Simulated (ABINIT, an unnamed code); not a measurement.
# How the form of the self-energy moves the gap of Bi2O3 (R-3c), part 2 of 2

How much does the gap of Bi2O3 (R-3c) depend on the approximation to the self-energy?

ABINIT 10.8.3; PBEsol and many-body steps on it, plane waves. Known limits of the many-body steps: not at the basis limit; no spin-orbit coupling; coarse k mesh.

So far. Step 4 (G0W0, Godby-Needs plasmon pole): The gap on the mesh goes from 2.38 eV to 2.91 eV, a correction of +0.53 eV. Step 5 (G0W0, von der Linden-Horsch plasmon pole): Against G0W0 in ABINIT (2×2×2 mesh, 212 bands, screening to 141.5 eV, Godby-Needs plasmon pole), the gap moves by −0.074 eV.

## Step 6: G0W0, Engel-Farid plasmon pole

Level of this step: G0W0 on PBEsol, plane waves, norm-conserving pseudopotentials (ABINIT).

run.abi reads:

```
acell 3*1.0 Angstrom
rprim 
  3.168184929186 1.829152421708 4.617593938700
  -3.168184929186 1.829152421708 4.617593938700
  0.000000000000 -3.658304843416 4.617593938700
ntypat 2
znucl 83 8
natom 10
typat 1 1 1 1 2 2 2 2 2 2
xred 
  0.865141990000 0.865141990000 0.865141990000
  0.634858010000 0.634858010000 0.634858010000
  0.365141990000 0.365141990000 0.365141990000
  0.134858010000 0.134858010000 0.134858010000
  0.502239760000 0.997760240000 0.250000000000
  0.250000000000 0.502239760000 0.997760240000
  0.997760240000 0.250000000000 0.502239760000
  0.002239760000 0.750000000000 0.497760240000
  0.750000000000 0.497760240000 0.002239760000
  0.497760240000 0.002239760000 0.750000000000
pp_dirpath "pseudos"
pseudos "Bi.upf, O.upf"
ecut 42
ngkpt 2 2 2
nshiftk 1
shiftk 0 0 0
kptopt 1
chksymbreak 0
istwfk *1
occopt 1
irdwfk 1
optdriver 4
nband 212
gwcalctyp 0
ecutsigx 42
symsigma 1
nkptgw 3
kptgw 
  0.0000000000 0.0000000000 0.0000000000
  0.5000000000 0.5000000000 0.0000000000
  0.5000000000 0.5000000000 0.5000000000
bdgw 
  63 66
  63 66
  63 66
ecuteps 5.2
irdscr 1
ppmodel 4
indata_prefix "in"
outdata_prefix "out"
tmpdata_prefix "tmp"
```

Launch:

```bash
$ OMP_NUM_THREADS=1 mpirun -n 8 abinit run.abi > log
```

Numbers of over 12 decimals in the logs are rounded to 6 here.

Output:

```text
.Version 10.8.3 of ABINIT. v10.8.2 released Aug 2026.

 Symmetries : space group R-3 c (#167); Bravais hR (rhombohedral)
[... echo of the input left out ...]
== DATASET  1 ==================================================================
-   mpi_nproc: 8, omp_nthreads: 1 (-1 if OMP is not activated)

--- !DatasetInfo
iteration_state: {dtset: 1, }
dimensions: {natom: 10, nkpt: 4, mband: 212, nsppol: 1, nspinor: 1, nspden: 1, mpw: 14120, }
cutoff_energies: {ecut:  42.0, pawecutdg:  -1.0, }
[...]
Band     E0 <VxcDFT>   SigX SigC(E0)      Z dSigC/dE  Sig(E)    E-E0       E
[...]
65  10.425 -13.500  -9.462  -2.871   0.843  -0.187 -12.516   0.984  11.409
       66  10.425 -13.500  -9.462  -2.871   0.843  -0.187 -12.516   0.984  11.409

== END DATASET(S) ==============================================================
================================================================================

 -outvars: echo values of variables after computation  --------
           etotal      0.0000000000E+00
            nband         212
             nkpt           4
          spgroup         167
 [... the other variables as echoed above ...]

 Calculation completed.
```

This step gave:

| Item | Value |
| --- | --- |
| G0W0 gap on the points computed | 2.893 eV |
| starting gap on the mesh | 2.379 eV |
| k of the valence top | 0, 0, 0 |
| k of the conduction bottom | 0.5, 0.5, 0 |
| least direct G0W0 gap on the computed points | 3.342 eV |

Against G0W0 in ABINIT (2×2×2 mesh, 212 bands, screening to 141.5 eV, Godby-Needs plasmon pole), the gap moves by −0.019 eV.

## Step 7: One-shot Hartree-Fock

This step: one-shot Hartree-Fock on PBEsol, plane waves, norm-conserving pseudopotentials.

Edit run.abi of step 6 so:

```diff
@@ -32,4 +32,4 @@
 optdriver 4
-nband 212
-gwcalctyp 0
+nband 68
+gwcalctyp 5
 ecutsigx 42
@@ -45,5 +45,4 @@
   63 66
-ecuteps 5.2
-irdscr 1
-ppmodel 4
+ixc_sigma 40
+fftgw 31
 indata_prefix "in"
```

Output:

```text
.Version 10.8.3 of ABINIT. v10.8.2 released Aug 2026.

 Symmetries : space group R-3 c (#167); Bravais hR (rhombohedral)
[... echo of the input left out ...]
== DATASET  1 ==================================================================
-   mpi_nproc: 8, omp_nthreads: 1 (-1 if OMP is not activated)

--- !DatasetInfo
iteration_state: {dtset: 1, }
dimensions: {natom: 10, nkpt: 4, mband: 68, nsppol: 1, nspinor: 1, nspden: 1, mpw: 14120, }
cutoff_energies: {ecut:  42.0, pawecutdg:  -1.0, }
[...]
Band     E0 <VxcDFT>   SigX SigC(E0)      Z dSigC/dE  Sig(E)    E-E0       E
[...]
65  10.425 -13.500  -9.462   0.000   1.000   0.000  -9.462   4.038  14.464
       66  10.425 -13.500  -9.462   0.000   1.000   0.000  -9.462   4.038  14.464

== END DATASET(S) ==============================================================
================================================================================

 -outvars: echo values of variables after computation  --------
           etotal      0.0000000000E+00
            nband          68
             nkpt           4
          spgroup         167
 [... the other variables as echoed above ...]

 Calculation completed.
```

This step gave:

```yaml
quasiparticle_gap_on_the_points_computed: 9.682 eV
starting_gap_on_the_mesh: 2.379 eV
k_of_the_valence_top: 0.5, 0.5, 0
k_of_the_conduction_bottom: 0.5, 0.5, 0
least_direct_quasiparticle_gap_on_the_computed_points: 9.682 eV
```

Against G0W0 in ABINIT (2×2×2 mesh, 212 bands, screening to 141.5 eV, Godby-Needs plasmon pole), the gap moves by +6.770 eV.

## Step 8: The runs together

| run | mesh | bands | screening cutoff (eV) | DFT gap (eV) | gap on the mesh (eV) | direct (eV) | ε∞ used |
| --- | --- | --- | --- | --- | --- | --- | --- |
| G0W0, Godby-Needs plasmon pole | 2×2×2 | 212 | 141.5 | 2.379 | 2.912 | 3.343 | 6.92 |
| G0W0, von der Linden-Horsch plasmon pole | 2×2×2 | 212 | 141.5 | 2.379 | 2.838 | 3.307 | 6.92 |
| G0W0, Engel-Farid plasmon pole | 2×2×2 | 212 | 141.5 | 2.379 | 2.893 | 3.342 | 6.92 |
| one-shot Hartree-Fock | 2×2×2 | - | - | 2.379 | 9.682 | 9.682 | - |

## Step 9: Results

```json
{
 "G0W0, Godby-Needs plasmon pole": "2.912 eV",
 "G0W0, von der Linden-Horsch plasmon pole": "2.838 eV",
 "G0W0, Engel-Farid plasmon pole": "2.893 eV",
 "one-shot Hartree-Fock": "9.682 eV",
 "known limits": "not at the basis limit; no spin-orbit coupling; coarse k mesh"
}
```

G0W0, von der Linden-Horsch plasmon pole: −0.074 eV against G0W0, Godby-Needs plasmon pole. G0W0, Engel-Farid plasmon pole: −0.019 eV against G0W0, Godby-Needs plasmon pole. One-shot Hartree-Fock: +6.770 eV against G0W0, Godby-Needs plasmon pole. Bare exchange alone opens the gap to 9.68 eV; against G0W0, correlation takes back 6.77 eV. Bands and cutoff are finite, so the gap is not at the basis limit. The miss can reach some tenths of an eV and take either sign; the mesh is an error of its own. In the G0W0 runs levels were corrected at 3 k points alone, so a gap called «on the mesh» is the least over those, and an edge elsewhere would be missed. A denser mesh or path gives a starting gap of 2.19 eV: the GW mesh misses a band edge, so its gaps are not the fundamental one. The 2×2×2 mesh is coarse for this cell, which bears on the long-range parts of exchange and screening. Where an edge is built on 6p states of lead, bismuth or thallium, scalar-relativistic gaps usually stand too wide, by a few tenths to over one eV. The many-body steps are scalar-relativistic: spin-orbit coupling is not in them.

[Paths, hosts, dates, memory and timing lines, banners, echoed tables and standing remarks are left out of the program output.]

[Logs are printed without paths, hosts, clocks, repeated set-up lines and the standing remarks that a program may print on its own settings, such as how far it seeks lower states.]

[Runs of the session that timed out or met a known fault of the program may be left out.]

[Hosts, paths, dates, database ids (printed as entryN), source tags and the programs' standing remarks are cut or masked in the printed files.]

[G0W0 gaps are taken among the corrected bands and points alone; a level outside them can change the order at an edge.]

[Where the unnamed code stands beside ABINIT at settings called matched, ABINIT's density can come from a denser mesh and the files from another edition; pairs whose starting gaps differed by over 0.03 eV were left out, so agreement reads better than it is.]
